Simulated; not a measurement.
## Charge state +1 of Co_Mg in MgF2 (P4_2/mnm)

Wanted: the geometry of Co_Mg at charge +1 in MgF2 (P4_2/mnm), and the states that it brings. We take a cell of 72 host atoms with 1 Mg taken out and 1 Co put in.

Program: an electronic-structure code. Level of theory: plane-wave PAW DFT, PBEsol; relaxation and single points of a defect supercell at fixed charge in a uniform background. Results are calculated unless marked as measured.

## Step 1: Starting point

The cell holds 72 atoms: 23 Mg, 48 F and 1 Co. Cell: a = 9.279 Å, b = 9.279 Å, c = 9.191 Å, α = 90.0°, β = 90.0°, γ = 90.0°. It derives from MgF2 (space group P4_2/mnm). Nearest the centre at fractional (0.500, 0.500, 0.667): Co68 at 0.00 Å, F15 at 1.99 Å, F71 at 1.99 Å, F28 at 2.00 Å, F54 at 2.00 Å, F34 at 2.00 Å, F48 at 2.00 Å, Mg62 at 3.06 Å. The cell carries charge +1.

The host's dielectric constants go in as inputs: (2.03, 2.03, 2.06) for the electrons alone, (5.73, 5.73, 4.84) with the ions, from a response run on this crystal (DFPT, PBEsol) at that run's own cell.

The cell's shortest repeat is 9.2 Å.

The total moment is held at 4 μB.

## Step 2: Geometry, PBEsol

Each atom starts 0.05 Å or so off its site in a random direction: a symmetric start keeps its symmetry, and would miss off-centre moves and Jahn–Teller distortions. Forces are taken at one point at (¼, ¼, ¼). The cell holds 1 electron fewer than the neutral one, with a uniform background that keeps it neutral on the whole. The moment is locked at 4 μB to get this spin state; other moments, where tried, are runs of their own.

qp1_M4.relax/input.yaml

```yaml
crystal:
  lattice:
    - [9.27873723, 0.0, 0.0]
    - [0.0, 9.27873723, 0.0]
    - [0.0, 0.0, 9.19092355]
  atoms:
    - { symbol: Mg, position: [0.25, 0.25, 0.16666667] }
    - { symbol: Mg, position: [0.0, 0.0, 0.0] }
    - { symbol: F, position: [0.34826869, 0.34826869, 0.0] }
    - { symbol: F, position: [0.40173131, 0.09826869, 0.16666667] }
    - { symbol: F, position: [0.15173131, 0.15173131, 0.0] }
    - { symbol: F, position: [0.09826869, 0.40173131, 0.16666667] }
    - { symbol: Mg, position: [0.25, 0.25, 0.5] }
    - { symbol: Mg, position: [0.0, 0.0, 0.33333333] }
    - { symbol: F, position: [0.34826869, 0.34826869, 0.33333333] }
    - { symbol: F, position: [0.40173131, 0.09826869, 0.5] }
    - { symbol: F, position: [0.15173131, 0.15173131, 0.33333333] }
    - { symbol: F, position: [0.09826869, 0.40173131, 0.5] }
    - { symbol: Mg, position: [0.25, 0.25, 0.83333333] }
    - { symbol: Mg, position: [0.0, 0.0, 0.66666667] }
    - { symbol: F, position: [0.34826869, 0.34826869, 0.66666667] }
    - { symbol: F, position: [0.40173131, 0.09826869, 0.83333333] }
    - { symbol: F, position: [0.15173131, 0.15173131, 0.66666667] }
    - { symbol: F, position: [0.09826869, 0.40173131, 0.83333333] }
    - { symbol: Mg, position: [0.25, 0.75, 0.16666667] }
    - { symbol: Mg, position: [0.0, 0.5, 0.0] }
    - { symbol: F, position: [0.34826869, 0.84826869, 0.0] }
    - { symbol: F, position: [0.40173131, 0.59826869, 0.16666667] }
    - { symbol: F, position: [0.15173131, 0.65173131, 0.0] }
    - { symbol: F, position: [0.09826869, 0.90173131, 0.16666667] }
    - { symbol: Mg, position: [0.25, 0.75, 0.5] }
    - { symbol: Mg, position: [0.0, 0.5, 0.33333333] }
    - { symbol: F, position: [0.34826869, 0.84826869, 0.33333333] }
    - { symbol: F, position: [0.40173131, 0.59826869, 0.5] }
    - { symbol: F, position: [0.15173131, 0.65173131, 0.33333333] }
    - { symbol: F, position: [0.09826869, 0.90173131, 0.5] }
    - { symbol: Mg, position: [0.25, 0.75, 0.83333333] }
    - { symbol: Mg, position: [0.0, 0.5, 0.66666667] }
    - { symbol: F, position: [0.34826869, 0.84826869, 0.66666667] }
    - { symbol: F, position: [0.40173131, 0.59826869, 0.83333333] }
    - { symbol: F, position: [0.15173131, 0.65173131, 0.66666667] }
    - { symbol: F, position: [0.09826869, 0.90173131, 0.83333333] }
    - { symbol: Mg, position: [0.75, 0.25, 0.16666667] }
    - { symbol: Mg, position: [0.5, 0.0, 0.0] }
    - { symbol: F, position: [0.84826869, 0.34826869, 0.0] }
    - { symbol: F, position: [0.90173131, 0.09826869, 0.16666667] }
    - { symbol: F, position: [0.65173131, 0.15173131, 0.0] }
    - { symbol: F, position: [0.59826869, 0.40173131, 0.16666667] }
    - { symbol: Mg, position: [0.75, 0.25, 0.5] }
    - { symbol: Mg, position: [0.5, 0.0, 0.33333333] }
    - { symbol: F, position: [0.84826869, 0.34826869, 0.33333333] }
    - { symbol: F, position: [0.90173131, 0.09826869, 0.5] }
    - { symbol: F, position: [0.65173131, 0.15173131, 0.33333333] }
    - { symbol: F, position: [0.59826869, 0.40173131, 0.5] }
    - { symbol: Mg, position: [0.75, 0.25, 0.83333333] }
    - { symbol: Mg, position: [0.5, 0.0, 0.66666667] }
    - { symbol: F, position: [0.84826869, 0.34826869, 0.66666667] }
    - { symbol: F, position: [0.90173131, 0.09826869, 0.83333333] }
    - { symbol: F, position: [0.65173131, 0.15173131, 0.66666667] }
    - { symbol: F, position: [0.59826869, 0.40173131, 0.83333333] }
    - { symbol: Mg, position: [0.75, 0.75, 0.16666667] }
    - { symbol: Mg, position: [0.5, 0.5, 0.0] }
    - { symbol: F, position: [0.84826869, 0.84826869, 0.0] }
    - { symbol: F, position: [0.90173131, 0.59826869, 0.16666667] }
    - { symbol: F, position: [0.65173131, 0.65173131, 0.0] }
    - { symbol: F, position: [0.59826869, 0.90173131, 0.16666667] }
    - { symbol: Mg, position: [0.75, 0.75, 0.5] }
    - { symbol: Mg, position: [0.5, 0.5, 0.33333333] }
    - { symbol: F, position: [0.84826869, 0.84826869, 0.33333333] }
    - { symbol: F, position: [0.90173131, 0.59826869, 0.5] }
    - { symbol: F, position: [0.65173131, 0.65173131, 0.33333333] }
    - { symbol: F, position: [0.59826869, 0.90173131, 0.5] }
    - { symbol: Mg, position: [0.75, 0.75, 0.83333333] }
    - { symbol: Co, position: [0.5, 0.5, 0.66666667], spin: 4.0 }
    - { symbol: F, position: [0.84826869, 0.84826869, 0.66666667] }
    - { symbol: F, position: [0.90173131, 0.59826869, 0.83333333] }
    - { symbol: F, position: [0.65173131, 0.65173131, 0.66666667] }
    - { symbol: F, position: [0.59826869, 0.90173131, 0.83333333] }
  host:
    repeats: [2, 2, 3]
    atoms:
      - { symbol: Mg, position: [0.5, 0.5, 0.5] }
      - { symbol: Mg, position: [0.0, 0.0, 0.0] }
      - { symbol: F, position: [0.69653738, 0.69653738, 0.0] }
      - { symbol: F, position: [0.80346262, 0.19653738, 0.5] }
      - { symbol: F, position: [0.30346262, 0.30346262, 0.0] }
      - { symbol: F, position: [0.19653738, 0.80346262, 0.5] }
total_charge: 1
basis:
  ecutwfc: 420
  xc_grid: 2
hamiltonian:
  xc: pbesol
  pseudopotentials: { kind: paw, paw: { folder: soft_1 }, xc_functional: pbe }
kpoints:
  mp_grid: { grid: [1, 1, 1], shift: [0.25, 0.25, 0.25] }
magnetization:
  spin_polarized: true
  initial_magnetization: 4
  spin_locking: { lock_magnetization: hard }
scf:
  occupations: { method: fixed }
  max_iter: 100
output:
  forces: true
  charged_corrections:
    epsilon: [2.03, 2.03, 2.06]
    static_epsilon: [5.73, 5.73, 4.84]
    defect_position: [0.5, 0.5, 0.666667]
relax:
  f_tol: 0.02
  max_steps: 80
  random_displacement: { amplitude: 0.05, seed: 8834 }
checkpoint:
  write: "../qp1_M4.relax.run"
  compress: false
  write_wavefunctions: true
  write_every: 100000
```

The run is started by

```bash
$ dft run input.yaml --threads 4 --pin off --max-ram 15073MiB --backend cpu --events-out ev --progress --plain --runs-dir out
```

Numbers of over 12 decimals in the logs are rounded to 6 here.

The log of the run:

```text
[... repeated set-up lines and file paths are left out, and long positions are rounded to six places ...]
Engine: dft, x86_64-unknown-linux-gnu
Pseudopotentials: kind: paw
Pseudopotential: Mg, paw, valence charge 10, recommended cutoff 420 eV (normal), soft_1/Mg.paw
Pseudopotential: F, paw, valence charge 7, recommended cutoff 420 eV (normal), soft_1/F.paw
Pseudopotential: Co, paw, valence charge 17, recommended cutoff 420 eV (normal), soft_1/Co.paw
Functional definition: PBEsol
  exchange = pbesol_x
  correlation = pbesol_c
Crystal: 72 atoms, lattice volume = 791.292 Å³
Basis set: ecut = 420 eV, 15483 PW (Γ), exchange–correlation on 128×128×128 points (8 copies of the dense FFT grid, shifted against one another)
Bands: 365, of which v1, the nominal top of the filled ones, is band 291 counted from 1 (290 counted from 0)
Symmetry: 1 space group operations
k-points: 1
Non-local potential: Mg, projectors of the file, l = 0: 3, l = 1: 2, l = 2: 1
Non-local potential: F, projectors of the file, l = 0: 2, l = 1: 2, l = 2: 1
Non-local potential: Co, projectors of the file, l = 0: 3, l = 1: 2, l = 2: 3, l = 3: 1
PAW form: soft (Blöchl's): semilocal exchange-correlation on the pseudo side does not see the compensation charge
PAW frozen core: Mg, regenerated for the run's functional, and the local potential with it (the file was generated under x = pbe(κ = 0.804, μ = 0.219515), c = pbe(β = 0.066725))
PAW frozen core: F, regenerated for the run's functional, and the local potential with it (the file was generated under x = pbe(κ = 0.804, μ = 0.219515), c = pbe(β = 0.066725))
PAW frozen core: Co, regenerated for the run's functional, and the local potential with it (the file was generated under x = pbe(κ = 0.804, μ = 0.219515), c = pbe(β = 0.066725))
PAW one-centre angular grid: Mg, 110 points (default); XC on 64 Gauss nodes
PAW one-centre angular grid: F, 110 points (default); XC on 64 Gauss nodes
PAW one-centre angular grid: Co, 590 points (default); XC on 64 Gauss nodes
Initial density: superposition of atomic densities (chi_scale 0.1, normalization cell, long waves kept (reshape's long-wave potential 0.25 eV rms))
Starting moments: Σ|m| = 4 μB on 1 of 72 sites
Initial wavefunctions: pseudopotential atomic-orbital guess
Functional: x = pbesol(κ = 0.804, μ = 0.123457), c = pbesol(β = 0.046)
SCF iter   1: F=—  HF=-87662.335923 eV  |F-HF|=—  |Δ(HF+E_count)|=         —  Δρ=1.57e-1 (↑5.94e-2 ↓1.57e-1)  dr2=2.88e2  dr2_m=2.99e1  M=4.000 μB ∫|m|=4.186 μB  β_m=0.30  ethr=3.10e-3  ⟨swp⟩=5.0  Hψ=2162  notcnv=0  defer=140
preconditioner: auto → Resta (q_TF=auto, 2.592 Å⁻¹)  ε∞=3.1  [insulator: Δε(μ)=0.032 eV  Ē_g=17.982 eV  n_scr=250 (ndim 8)  ℏωp=26.1 eV  f_vac=0.006  ε∞_Penn≈3.1]
spin=Collinear: Resta preconditioning applied to the charge; magnetization (m = ρ↑ − ρ↓) channel mixes plain (no charge-response kernel on spin).
SCF iter   2: F=—  HF=-87624.534643 eV  |F-HF|=—  |Δ(HF+E_count)|=    3.78e1  Δρ=5.91e-2 (↑3.81e-2 ↓5.91e-2)  dr2=5.30e1  dr2_m=2.06e0  M=4.000 μB ∫|m|=4.172 μB  β_m=0.28  ethr=3.10e-3  ⟨swp⟩=4.0  Hψ=1933  notcnv=0  defer=139
SCF iter   3: F=—  HF=-87615.125608 eV  |F-HF|=—  |Δ(HF+E_count)|=    9.41e0  Δρ=3.63e-2 (↑2.60e-2 ↓3.63e-2)  dr2=2.34e1  dr2_m=1.15e0  M=4.000 μB ∫|m|=4.137 μB  β_m=0.64  ethr=3.10e-3  ⟨swp⟩=3.0  Hψ=1380  notcnv=0  defer=142
SCF iter   4: F=—  HF=-87609.797469 eV  |F-HF|=—  |Δ(HF+E_count)|=    5.33e0  Δρ=3.79e-2 (↑1.06e-2 ↓3.79e-2)  dr2=1.28e1  dr2_m=3.05e0  M=4.000 μB ∫|m|=4.095 μB  β_m=0.59  ethr=3.10e-3  ⟨swp⟩=2.5  Hψ=1326  notcnv=0  defer=144
SCF iter   5: F=—  HF=-87609.215646 eV  |F-HF|=—  |Δ(HF+E_count)|=   5.82e-1  Δρ=9.62e-3 (↑4.52e-3 ↓9.62e-3)  dr2=1.05e0  dr2_m=1.05e-1  M=4.000 μB ∫|m|=4.100 μB  β_m=0.55  ethr=2.20e-3  ⟨swp⟩=2.0  Hψ=790  notcnv=0  defer=140
SCF iter   6: F=—  HF=-87609.026663 eV  |F-HF|=—  |Δ(HF+E_count)|=   1.89e-1  Δρ=4.39e-3 (↑2.29e-3 ↓4.39e-3)  dr2=2.38e-1  dr2_m=3.08e-2  M=4.000 μB ∫|m|=4.095 μB  β_m=0.74  ethr=1.80e-4  ⟨swp⟩=2.0  Hψ=1092  notcnv=0  defer=144
SCF iter   7: F=—  HF=-87609.027181 eV  |F-HF|=—  |Δ(HF+E_count)|=   5.18e-4  Δρ=6.79e-3 (↑1.23e-3 ↓6.79e-3)  dr2=4.05e-1  dr2_m=8.47e-2  M=4.000 μB ∫|m|=4.075 μB  β_m=0.72  ethr=4.10e-5  ⟨swp⟩=2.5  Hψ=1153  notcnv=0  defer=144
SCF iter   8: F=—  HF=-87609.024755 eV  |F-HF|=—  |Δ(HF+E_count)|=   2.43e-3  Δρ=2.19e-3 (↑9.41e-4 ↓2.19e-3)  dr2=4.57e-2  dr2_m=7.15e-3  M=4.000 μB ∫|m|=4.080 μB  β_m=0.60  ethr=4.10e-5  ⟨swp⟩=2.0  Hψ=1084  notcnv=0  defer=144
SCF iter   9: F=—  HF=-87609.021271 eV  |F-HF|=—  |Δ(HF+E_count)|=   3.48e-3  Δρ=1.69e-3 (↑2.90e-4 ↓1.69e-3)  dr2=2.48e-2  dr2_m=5.18e-3  M=4.000 μB ∫|m|=4.079 μB  β_m=0.67  ethr=7.86e-6  ⟨swp⟩=2.5  Hψ=893  notcnv=0  defer=144
SCF iter  10: F=—  HF=-87609.021259 eV  |F-HF|=—  |Δ(HF+E_count)|=   1.23e-5  Δρ=1.46e-3 (↑1.09e-4 ↓1.46e-3)  dr2=1.97e-2  dr2_m=3.93e-3  M=4.000 μB ∫|m|=4.078 μB  β_m=0.78  ethr=4.26e-6  ⟨swp⟩=2.0  Hψ=594  notcnv=0  defer=144
SCF iter  11: F=—  HF=-87609.020162 eV  |F-HF|=—  |Δ(HF+E_count)|=   1.10e-3  Δρ=7.59e-4 (↑9.98e-5 ↓7.59e-4)  dr2=5.65e-3  dr2_m=1.11e-3  M=4.000 μB ∫|m|=4.076 μB  β_m=0.83  ethr=3.38e-6  ⟨swp⟩=2.5  Hψ=597  notcnv=0  defer=144
SCF iter  12: F=—  HF=-87609.021836 eV  |F-HF|=—  |Δ(HF+E_count)|=   1.67e-3  Δρ=2.43e-3 (↑7.41e-5 ↓2.43e-3)  dr2=5.68e-2  dr2_m=1.07e-2  M=4.000 μB ∫|m|=4.073 μB  β_m=0.72  ethr=9.70e-7  ⟨swp⟩=2.5  Hψ=981  notcnv=0  defer=144  recentre
SCF iter  13: F=—  HF=-87609.022042 eV  |F-HF|=—  |Δ(HF+E_count)|=   2.05e-4  Δρ=8.14e-4 (↑3.98e-5 ↓8.14e-4)  dr2=6.41e-3  dr2_m=1.16e-3  M=4.000 μB ∫|m|=4.075 μB  β_m=0.56  ethr=9.70e-7  ⟨swp⟩=2.0  Hψ=595  notcnv=0  defer=144
SCF iter  14: F=—  HF=-87609.021795 eV  |F-HF|=—  |Δ(HF+E_count)|=   2.47e-4  Δρ=5.42e-4 (↑1.90e-5 ↓5.42e-4)  dr2=2.88e-3  dr2_m=5.30e-4  M=4.000 μB ∫|m|=4.075 μB  β_m=0.74  ethr=9.70e-7  ⟨swp⟩=1.5  Hψ=592  notcnv=0  defer=144
SCF iter  15: F=—  HF=-87609.021692 eV  |F-HF|=—  |Δ(HF+E_count)|=   1.02e-4  Δρ=2.68e-4 (↑2.13e-5 ↓2.68e-4)  dr2=7.03e-4  dr2_m=1.26e-4  M=4.000 μB ∫|m|=4.074 μB  β_m=0.77  ethr=4.94e-7  ⟨swp⟩=1.0  Hψ=658  notcnv=0  defer=144
SCF iter  16: F=—  HF=-87609.022276 eV  |F-HF|=—  |Δ(HF+E_count)|=   5.84e-4  Δρ=1.82e-2 (↑1.63e-5 ↓1.82e-2)  dr2=3.22e0  dr2_m=6.01e-1  M=4.000 μB ∫|m|=4.083 μB  β_m=0.39  ethr=1.21e-7  ⟨swp⟩=2.0  Hψ=746  notcnv=0  defer=144  recentre
SCF iter  17: F=—  HF=-87609.021683 eV  |F-HF|=—  |Δ(HF+E_count)|=   5.94e-4  Δρ=3.83e-4 (↑1.19e-5 ↓3.83e-4)  dr2=1.41e-3  dr2_m=2.64e-4  M=4.000 μB ∫|m|=4.074 μB  β_m=0.54  ethr=1.21e-7  ⟨swp⟩=1.5  Hψ=593  notcnv=0  defer=144
[...]
SCF iter  23: F=—  HF=-87609.021674 eV  |F-HF|=—  |Δ(HF+E_count)|=   5.78e-7  Δρ=9.41e-5 (↑6.78e-7 ↓9.41e-5)  dr2=8.57e-5  dr2_m=1.60e-5  M=4.000 μB ∫|m|=4.074 μB  β_m=0.78  ethr=4.75e-9  ⟨swp⟩=1.0  Hψ=590  notcnv=0  defer=144  recentre
SCF iter  24: F=-87609.021670 eV  HF=-87609.021673 eV  |F-HF|=3.21e-6  |Δ(HF+E_count)|=   1.29e-6  Δρ=1.95e-5 (↑2.68e-6 ↓1.95e-5)  dr2=3.72e-6  dr2_m=6.99e-7  M=4.000 μB ∫|m|=4.074 μB  ethr=1.72e-9  ⟨swp⟩=2.0  Hψ=1848  notcnv=0
SCF 1 converged in 24 iterations: F = -87609.021670 eV  dr2 = 3.72e-6
  greatest PAW one-centre occupation: 1.002 electrons in one spin orbital (limit 2), on the Co atom at site 67 (counted from 0), in its partial waves of l = 1
relax step   1: F+E_penalty+E_count = -87609.02166981 eV  Δ(F+E_penalty+E_count) = +0.000e0 eV  max|allowed force component| = 1.523e0 eV/Å  Δτ_max = 0.0000 Å  (24 SCF iters, dr2 threshold 1.00e-5 eV, accepted)
[... the SCF cycles and remarks between the steps are left out from here to the last step ...]
relax step   2: F+E_penalty+E_count = -87609.74347159 eV  Δ(F+E_penalty+E_count) = -7.218e-1 eV  max|allowed force component| = 1.094e0 eV/Å  Δτ_max = 0.0461 Å  (6 SCF iters, dr2 threshold 1.00e-4 eV, accepted)
relax step   3: F+E_penalty+E_count = -87610.44375634 eV  Δ(F+E_penalty+E_count) = -7.003e-1 eV  max|allowed force component| = 1.430e-1 eV/Å  Δτ_max = 0.0860 Å  (7 SCF iters, dr2 threshold 7.48e-5 eV, accepted)
relax step   4: F+E_penalty+E_count = -87610.45944722 eV  Δ(F+E_penalty+E_count) = -1.569e-2 eV  max|allowed force component| = 1.856e-2 eV/Å  Δτ_max = 0.0198 Å  (7 SCF iters, dr2 threshold 1.28e-6 eV, accepted)
iter 1 solved again at ethr=1.16e-10 eV; its pass at ethr=3.10e-3 eV (dr2=6.73e-7 eV) is discarded
SCF iter   1: F=—  HF=-87610.459448 eV  |F-HF|=—  |Δ(HF+E_count)|=         —  Δρ=9.91e-6 (↑3.69e-6 ↓9.91e-6)  dr2=6.72e-7  dr2_m=1.32e-7  M=4.000 μB ∫|m|=4.066 μB  β_m=0.30  ethr=1.16e-10  ⟨swp⟩=1.0  Hψ=1786  notcnv=0  defer=140
SCF iter   2: F=—  HF=-87610.459448 eV  |F-HF|=—  |Δ(HF+E_count)|=   3.05e-8  Δρ=7.01e-6 (↑1.90e-6 ↓7.01e-6)  dr2=2.21e-7  dr2_m=7.80e-8  M=4.000 μB ∫|m|=4.066 μB  β_m=0.42  ethr=1.15e-10  ⟨swp⟩=2.0  Hψ=1172  notcnv=0  defer=140
SCF iter   3: F=—  HF=-87610.459448 eV  |F-HF|=—  |Δ(HF+E_count)|=   4.01e-8  Δρ=5.63e-6 (↑1.17e-6 ↓5.63e-6)  dr2=1.25e-7  dr2_m=5.16e-8  M=4.000 μB ∫|m|=4.066 μB  β_m=0.71  ethr=1.72e-11  ⟨swp⟩=3.0  Hψ=1902  notcnv=0
SCF iter   4: F=-87610.459448 eV  HF=-87610.459448 eV  |F-HF|=7.46e-8  |Δ(HF+E_count)|=   9.07e-8  Δρ=3.02e-6 (↑1.85e-6 ↓3.02e-6)  dr2=9.12e-8  dr2_m=7.83e-9  M=4.000 μB ∫|m|=4.066 μB  ethr=1.72e-11  ⟨swp⟩=3.5  Hψ=2064  notcnv=0
SCF 5 converged in 4 iterations: F = -87610.459448 eV  dr2 = 9.12e-8
relax step   5: F+E_penalty+E_count = -87610.45944758 eV  Δ(F+E_penalty+E_count) = -3.583e-7 eV  max|allowed force component| = 1.867e-2 eV/Å  Δτ_max = 0.0000 Å  (4 SCF iters, accepted)
NSCF: frozen V_eff on 1 k-points
the band table was solved once a step of the walk had ended and its energy, with any forces and stress, was formed, with the checks that follow a solve (3071 applications of the Hamiltonian). They found nothing against the state; [...]
SCF converged after 4 iterations
Magnetization: 4.0000 μB (293.0000 up, 289.0000 down)
Absolute magnetization: 4.0656 μB (∫|ρ↑−ρ↓|, with the PAW one-centre terms)
Spin contamination: 0.0033 ħ² per cell (⟨S²⟩ above its minimum at these occupations)
Per-site moments (μB) at R_I (Å): [(1.2701165830980366e-5, 0.820581), (6.676936671264194e-7, 0.819018), (0.00133687, 0.816808), [... 69 left out ...]
Free energy (F): -87610.459448 eV
Harris-Foulkes:  -87610.459448 eV  (|F-HF|=7.46e-8)
Internal energy: -87610.459448 eV  (E = F + TS)
E sigma→0 (E₀):  -87610.459448 eV
Fermi energy:    3.281555 (↑ 2.717816, ↓ 3.281555) eV
--- Per-component energies (eV) ---
  E_band       = -10016.219483
  E_kinetic    = 11440.947985
  E_local      = -68723.633216  (includes V_loc(G=0)·N_el)
  E_nonlocal   = 9120.364795
  E_hartree    = 24390.142638
  E_xc         = -4359.034926
  E_vxc        = -5629.850580  (∫ρ·V_xc dr)
  E_paw        = -17713.670054  (= ΣΔE_a)
  E_vpaw       = -5004.368949  (= ΣTr[D̂ρ^β])
  E_aug_tail   = 0.030809  (compensation charges beyond the density's cutoff)
  E_ewald      = -41769.186980
  E_core_change = 3.579501  (= ΣΔE_core)
  E_smearing   = -0.000000  (= −TS)
  E_closure    = 0.000000  (closes the sum)
  E_deformation_potential = 12.916741  (in the stress; not in F)
  Σ components = -87610.459448   (vs F -87610.459448, Δ=0.00e0)
--- Forces (eV/Å), atoms counted from 1 ---
  atom   1  Mg    -0.00549692    -0.00553739     0.00068126
  atom   2  Mg    -0.00079199     0.00104432     0.00560301
  [... 12 atoms left out ...]
  atom  15  F      0.01473529     0.01539610     0.00032386
  [... 12 atoms left out ...]
  atom  28  F     -0.00525078     0.00622891     0.00538993
  [... 5 atoms left out ...]
  atom  34  F     -0.00417997     0.00159848    -0.00736443
  atom  35  F      0.01251683     0.00401859     0.00086662
  [... 12 atoms left out ...]
  atom  48  F      0.00390917    -0.00115831     0.00800157
  [... 5 atoms left out ...]
  atom  54  F      0.00319153    -0.00432080    -0.00590016
  [... 1 atom left out ...]
  atom  56  Mg     0.00020313    -0.00166104     0.01866906
  [... 5 atoms left out ...]
  atom  62  Mg     0.00072809    -0.00146658    -0.01758485
  [... 5 atoms left out ...]
  atom  68  Co     0.00315490     0.00221905    -0.00210083
  [... 2 atoms left out ...]
  atom  71  F     -0.01306505    -0.01548641     0.00086858
  [... 1 atom left out ...]
  max |Σ_I F_I| component: 8.76e-6 eV/Å
--- Charged-cell corrections in eV (Makov–Payne, q = +1.000 e, ε = [5.730, 5.730, 4.840]) ---
  F (periodic)     = -87610.459448  (uncorrected; the corrections below are reported, never added to it)
  E_corr1          = +0.406973  (monopole, q²α_M/2ε̄L, of the cell on which ε is isotropic)
  F Makov-Payne    = -87610.052475  (F + E_corr1; no measured alignment; for a localised charge, not one spread in a band: unchecked)
  no potential alignment in this run, which stands beside a crystal: run the host's input off dft write-host-input, and read the two finished runs by dft place-levels (neither reads a slab, a wire or a sheet, whose cell leaves a vacuum)
--- Band table (eV) ---
  k-point 0 ↑: bands = ["-94.6493", "-68.3072", "-68.3055", "-68.2064", [... 357 left out ...] "17.8863", "17.9581", "17.9936", "18.0052"]
  k-point 0 ↓: bands = ["-90.7473", "-68.3073", "-68.3057", "-68.2061", [... 357 left out ...] "17.8984", "17.9789", "18.0084", "18.0205"]
--- Relaxed structure (5 steps of the walk, 5 accepted, 0 SCFs on fresh bases) ---
  F+E_penalty+E_count = -87610.45944758 eV   max|allowed force component| = 1.867e-2 eV/Å
  atoms:
    - { symbol: Mg, position: [0.250936, 0.250244, 0.166823] }
    - { symbol: Mg, position: [0.000254, -0.000441, 0.001532] }
    [... 12 atoms left out ...]
    - { symbol: F, position: [0.356108, 0.355385, 0.666852] }
    [... 12 atoms left out ...]
    - { symbol: F, position: [0.403965, 0.595758, 0.505062] }
    [... 5 atoms left out ...]
    - { symbol: F, position: [0.404019, 0.595877, 0.828606] }
    - { symbol: F, position: [0.152569, 0.651106, 0.666814] }
    [... 12 atoms left out ...]
    - { symbol: F, position: [0.596461, 0.403229, 0.505030] }
    [... 5 atoms left out ...]
    - { symbol: F, position: [0.596531, 0.403335, 0.828607] }
    [... 1 atom left out ...]
    - { symbol: Mg, position: [0.500229, 0.499563, 0.003387] }
    [... 5 atoms left out ...]
    - { symbol: Mg, position: [0.500257, 0.499593, 0.330257] }
    [... 5 atoms left out ...]
    - { symbol: Co, position: [0.500219, 0.499516, 0.666835] }
    [... 2 atoms left out ...]
    - { symbol: F, position: [0.644310, 0.643721, 0.666782] }
    [... 1 atom left out ...]
```

Run time: 1.7 min. Hardware: 4 threads of Intel Xeon 6975P-C (Granite Rapids), shared host; peak memory 3.3 GiB.

(Continued in part 2 of 2.)

[Logs are printed without paths, hosts, clocks, repeated set-up lines and the standing remarks that a program may print on its own settings, such as how far it seeks lower states.]

[Hosts, paths, dates, database ids (printed as entryN), source tags and the programs' standing remarks are cut or masked in the printed files.]

[A defect's name tells the site on which it was built; relaxed atoms can leave that site.]

[For some hosts the program warned that the k-mesh of the response run may be too coarse for force constants and the static dielectric constant; such warnings are not shown here.]
